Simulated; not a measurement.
# The vacancy V_F in KPF6 (R-3) at charge 0, part 2 of 2

One charge state (0) of a vacancy in KPF6 (R-3), run in a cell of 64 host atoms with 1 F taken out.

Plane-wave PAW DFT, PBEsol; relaxation and single points of a defect supercell.

So far: Set-up; Relaxing the atoms, PBEsol.

## Step 3: Levels and charges at this geometry

Level of this step: plane-wave PAW DFT, PBEsol; single point of a neutral defect supercell on the structure relaxed with PBEsol.

Defect states can disperse in a cell of this size, so the energy is taken again at a 2×2×2 shifted mesh, on the relaxed structure. This run also reports how far each state near the gap is spread, and the spin density at the nuclei.

The sampling is now a 2×2×2 shifted mesh.

q0_M1.point/input.yaml

```yaml
crystal:
  checkpoint: "../q0_M1.relax.run"
  host: checkpoint
basis:
  ecutwfc: 420
  xc_grid: 2
hamiltonian:
  xc: pbesol
kpoints:
  mp_grid: { grid: [2, 2, 2], shift: [0.5, 0.5, 0.5] }
magnetization:
  spin_polarized: true
  initial_magnetization: 1
  spin_locking: { lock_magnetization: hard }
scf:
  occupations: { method: fermi_dirac, width: 0.01 }
  max_iter: 60
output:
  forces: true
  eigenvalues: true
  charged_corrections:
    epsilon: [1.88, 1.88, 1.92]
    static_epsilon: [7.64, 7.64, 5.17]
    defect_position: [0.624498, 0.462515, 0.61342]
  eigenstates: { localisation: true }
  populations: true
  efg: {}
checkpoint:
  read: "../q0_M1.relax.run"
  write: "../q0_M1.point.run"
  compress: false
  write_wavefunctions: false
  write_every: 100000
```

Run with:

```
> dft run input.yaml --threads 4 --pin off --max-ram 7536MiB --backend cpu --events-out ev --progress --plain --runs-dir out
```

Numbers of over 12 decimals in the logs are rounded to 6 here.

The program printed:

```text
[...]
crystal.checkpoint: the structure is that of <dir>, a `relax` run, at its step 7: its result, under pbesol at a charge of 0 e; 63 atoms read, 0 with a starting moment; crystal.structure_sha256 for this input is
[...]
Crystal: 63 atoms, lattice volume = 872.245 Å³
Basis set: ecut = 420 eV, 17013 PW (Γ), exchange–correlation on 144×144×144 points (8 copies of the dense FFT grid, shifted against one another)
Bands: 284, of which v1, the nominal top of the filled ones, is band 221 counted from 1 (220 counted from 0)
Symmetry: 1 space group operations
[...]
k-points: 4 of 8 (time reversal used)
[...]
Stability of the state it starts from, as read at its close in the collinear treatment: not read negative (Ritz values of 1 − χ₀K, real part plus size of imaginary part, from 1.0 to 1.3, by its mixing steps under no symmetry); [...]
Starting moments: Σ|m| = 1 μB on 63 of 63 sites; this step starts from the density that it was given
[...]
iter 1 solved again at ethr=3.41e-8 eV; its pass at ethr=3.10e-3 eV (dr2=1.50e-4 eV) is discarded
[...]
SCF iter   3: F=-55714.735010 eV  HF=-55714.735010 eV  |F-HF|=1.42e-8  |Δ(HF+E_count)|=   7.71e-7  Δρ=9.98e-7 (↑9.98e-7 ↓9.37e-7)  dr2=2.87e-8  dr2_m=3.61e-10  M=1.000 μB ∫|m|=1.035 μB  ethr=2.27e-11  ⟨swp⟩=10.4  Hψ=11747  notcnv=0
SCF 1 converged in 3 iterations: F = -55714.735010 eV  dr2 = 2.87e-8
[...]
SCF converged after 3 iterations
Magnetization: 1.0000 μB (221.0000 up, 220.0000 down)
Absolute magnetization: 1.0422 μB (∫|ρ↑−ρ↓|, with the PAW one-centre terms)
[...]
Per-site moments (μB) at R_I (Å): [(0.000504973, 1.163919), (3.3903547290347e-6, 0.669566), (1.2206922065809375e-5, 0.671969), [... 60 left out ...]
Free energy (F): -55714.735010 eV
[...]
Internal energy: -55714.735010 eV  (E = F + TS)
E sigma→0 (E₀):  -55714.735010 eV
Fermi energy:    5.051840 (↑ 6.175107, ↓ 3.127143) eV
[...]
--- Forces (eV/Å), atoms counted from 1 ---
  atom   1  K     -0.00045378     0.00046918    -0.00054334
  atom   2  P     -0.00122021     0.00006755     0.00074997
  [... 11 atoms left out ...]
  atom  14  F     -0.00095869     0.00158568    -0.00007137
  [... 17 atoms left out ...]
  atom  32  F      0.00141115     0.00080377    -0.00134807
  [... 4 atoms left out ...]
  atom  37  F     -0.00075773    -0.00148012    -0.00025462
  [... 3 atoms left out ...]
  atom  41  K     -0.00008154    -0.00073557    -0.00070218
  [... 2 atoms left out ...]
  atom  44  F      0.00061493    -0.00070147    -0.00023525
  atom  45  F     -0.00033073     0.00000710     0.00015211
  [... 5 atoms left out ...]
  atom  51  F      0.00097615    -0.00197190    -0.00060808
  [... 4 atoms left out ...]
  atom  56  K      0.00006725     0.00000288     0.00015996
  atom  57  P     -0.00131392     0.00188817     0.00353677
  [... 4 atoms left out ...]
  atom  62  F      0.00083285     0.00045363     0.00028598
  [... 1 atom left out ...]
  max |Σ_I F_I| component: 1.33e-5 eV/Å
--- PAW observables at the nuclei: V_zz in 10²¹ V/m², potentials from the cell's mean, atoms counted from 1 ---
  [... 26 lines on atoms farther from the defect left out ...]
  atom  14  F  V_zz =   +16.661551   η = 0.1446   by run symmetry: allowed
            electrostatic potential = -733.723992 V   contact ρ = 3110.874609 e/Å³   contact ρ_s (e/Å³): all electrons +0.801316, valence +1.007468
  [... 34 lines on atoms farther from the defect left out ...]
  atom  32  F  V_zz =   +16.603356   η = 0.1704   by run symmetry: allowed
[...]
atom  37  F  V_zz =   +16.662101   η = 0.1511   by run symmetry: allowed
[...]
atom  41  K  V_zz =    +0.436408   η = 0.4248   by run symmetry: allowed
[...]
atom  44  F  V_zz =   +18.832487   η = 0.0736   by run symmetry: allowed
[...]
atom  45  F  V_zz =   +18.802842   η = 0.0750   by run symmetry: allowed
[...]
atom  51  F  V_zz =   +16.608427   η = 0.1644   by run symmetry: allowed
[...]
atom  56  K  V_zz =    +0.626471   η = 0.3169   by run symmetry: allowed
[...]
atom  57  P  V_zz =    -5.512930   η = 0.0195   by run symmetry: allowed
[...]
atom  62  F  V_zz =   +18.875689   η = 0.0924   by run symmetry: allowed
[...]
--- Band table (eV; the first three rows and the last of 8) ---
[...]
[... further k-points left out ...]
--- Löwdin populations: 63 sites ---
  site symbol       q [e]    m [muB]
     0      K      8.1850     0.0098
     1      P      2.6014     0.0001
  [... 11 atoms left out ...]
    13      F      7.4645     0.0727
  [... 17 atoms left out ...]
    31      F      7.4620     0.0750
  [... 4 atoms left out ...]
    36      F      7.4642     0.0730
  [... 3 atoms left out ...]
    40      K      8.1770     0.0060
  [... 2 atoms left out ...]
    43      F      7.4611     0.0006
    44      F      7.4616     0.0006
  [... 5 atoms left out ...]
    50      F      7.4623     0.0751
  [... 4 atoms left out ...]
    55      K      8.1858     0.0118
    56      P      3.0784     0.6069
  [... 4 atoms left out ...]
    61      F      7.4580     0.0002
  [... 1 atom left out ...]
  spilling = 0.008535 (of n_electrons = 441.000000)
```

Run time: 2.9 min. Hardware: 4 threads of Arm Neoverse V1, shared host; peak memory 4.8 GiB; 11 min of CPU time.

Reading the cycles: dr2 is the Hartree energy of the density residual (eV), the measure of convergence; HF is the Harris–Foulkes estimate of the energy, which meets the free energy F at convergence.

Under PBEsol at a 2×2×2 shifted mesh the largest force component on this structure is 0.00 eV/Å.

From eigenstates.tsv, first k-point; energies on the run's zero. The participation number counts the atoms that a state is spread over, of 63; bands count from 0.

| spin | band | energy (eV) | occupation | participation | largest share on | share |
| --- | --- | --- | --- | --- | --- | --- |
| down | 214 | 0.110 | 1.00 | 28.4 | F31 | 0.06 |
| down | 215 | 0.149 | 1.00 | 21.0 | F12 | 0.09 |
| down | 216 | 0.205 | 1.00 | 27.8 | F13 | 0.05 |
| down | 217 | 0.210 | 1.00 | 26.9 | F59 | 0.06 |
| down | 218 | 0.270 | 1.00 | 12.6 | F32 | 0.14 |
| down | 219 | 0.352 | 1.00 | 26.2 | F51 | 0.08 |
| down | 220 | 5.913 | 0.00 | 3.8 | P57 | 0.46 |
| down | 221 | 8.329 | 0.00 | 57.6 | P18 | 0.03 |
| down | 222 | 8.852 | 0.00 | 37.5 | P42 | 0.07 |
| down | 223 | 8.913 | 0.00 | 37.4 | P49 | 0.05 |
| down | 224 | 9.126 | 0.00 | 23.5 | P2 | 0.13 |
| up | 215 | 0.134 | 1.00 | 22.4 | F40 | 0.07 |
| up | 216 | 0.203 | 1.00 | 27.9 | F13 | 0.06 |
| up | 217 | 0.208 | 1.00 | 29.8 | F59 | 0.05 |
| up | 218 | 0.218 | 1.00 | 16.3 | F32 | 0.12 |
| up | 219 | 0.334 | 1.00 | 44.9 | F13 | 0.03 |
| up | 220 | 4.194 | 1.00 | 3.5 | P57 | 0.48 |
| up | 221 | 8.305 | 0.00 | 58.2 | P18 | 0.03 |
| up | 222 | 8.835 | 0.00 | 38.0 | P42 | 0.07 |
| up | 223 | 8.907 | 0.00 | 37.6 | P49 | 0.05 |
| up | 224 | 9.103 | 0.00 | 24.5 | P2 | 0.13 |
| up | 225 | 9.402 | 0.00 | 27.1 | P18 | 0.10 |

Under PBEsol at the first k-point of a 2×2×2 shifted mesh, the highest filled state is spin up, spread over 4 of 63 atoms, and the lowest empty one, 1.72 eV above it, is spin down, spread over 4 of 63 atoms.

Valence electrons by atom (Löwdin), nearest atoms first, with the excess over far atoms of the same element, which can also hold differences between inequivalent host sites (the log counts sites from 0):

| atom | distance from the centre (Å) | electrons | excess |
| --- | --- | --- | --- |
| P57 | 1.65 | 3.078 | 0.477 |
| F51 | 2.23 | 7.462 | 0.005 |
| F32 | 2.26 | 7.462 | 0.005 |
| F37 | 2.42 | 7.464 | 0.007 |
| F14 | 2.44 | 7.465 | 0.008 |
| F45 | 2.75 | 7.462 | 0.005 |
| F44 | 2.79 | 7.461 | 0.004 |
| K56 | 2.95 | 8.186 | 0.006 |

The largest moments in the atoms' spheres: P57 0.14, F51 0.08, F32 0.08, F37 0.08, F14 0.08, F23 0.00 μB.

Isotropic hyperfine couplings from the contact spin densities (Fermi contact term with core polarisation, no dipolar part), the largest:

| atom | isotope | distance from the centre (Å) | contact spin density (e/Å³) | A (MHz) |
| --- | --- | --- | --- | --- |
| P57 | 31P | 1.65 | 14.7 | 3945.2 |
| F32 | 19F | 2.26 | 0.832 | 518.6 |
| F51 | 19F | 2.23 | 0.829 | 516.9 |
| F14 | 19F | 2.44 | 0.801 | 499.6 |
| F37 | 19F | 2.42 | 0.797 | 497.0 |
| F23 | 19F | 3.26 | 0.0482 | 30.1 |
| F44 | 19F | 2.79 | 0.0218 | 13.6 |
| F45 | 19F | 2.75 | 0.0196 | 12.2 |
| F30 | 19F | 5.00 | 0.00785 | 4.9 |
| F52 | 19F | 5.09 | 0.00783 | 4.9 |

From the caveats of place-levels on the PBEsol run of this state at a 2×2×2 shifted mesh, each cut to its opening words:

- charge 0 (1 μB): flagged: stability check not made

## Step 4: Outcome

- charge: 0
- total moment: 1.00 μB, locked in the input
- energy gained in the first finished relaxation of this state as set up: 1.18 eV, from the randomly displaced start
- largest displacement from the ideal sites: 0.19 Å
- atoms nearest to the centre: P 1.65, F 2.23, F 2.26, F 2.42, F 2.44, F 2.75, F 2.79 Å
- highest filled state at the first k-point: spin up, spread over 4 of 63 atoms
- lowest empty state at the first k-point: 1.72 eV above it, spin down, spread over 4 of 63 atoms
- largest contact hyperfine coupling: 3945 MHz (31P, P57)

In words: At charge 0 the cell relaxes by 1.18 eV from its start (a figure that depends in part on that start) in its first finished relaxation; after the last one (PBEsol) atoms stand up to 0.19 Å from the ideal sites; at the first k-point the highest filled state is spread over 4 of 63 atoms and the lowest empty one lies 1.72 eV above it. place-levels (PBEsol) holds charge 0 at 1 μB, and puts (+1/0) at 4.27 eV and (0/−1) at 4.88 eV above the valence top, with a gap of 7.25 eV. The energy fell by 1.183 eV from the randomly displaced start; against the sites as typed, F45 ends farthest off, by 0.19 Å, once the mean shift is taken out. Limits: PBEsol makes the gap too small and tends to spread out bound carriers.

[Logs are printed without paths, hosts, clocks, repeated set-up lines and the standing remarks that a program may print on its own settings, such as how far it seeks lower states.]

[Hosts, paths, dates, database ids (printed as entryN), source tags and the programs' standing remarks are cut or masked in the printed files.]

[A defect's name tells the site on which it was built; relaxed atoms can leave that site.]

[For some hosts the program warned that the k-mesh of the response run may be too coarse for force constants and the static dielectric constant; such warnings are not shown here.]
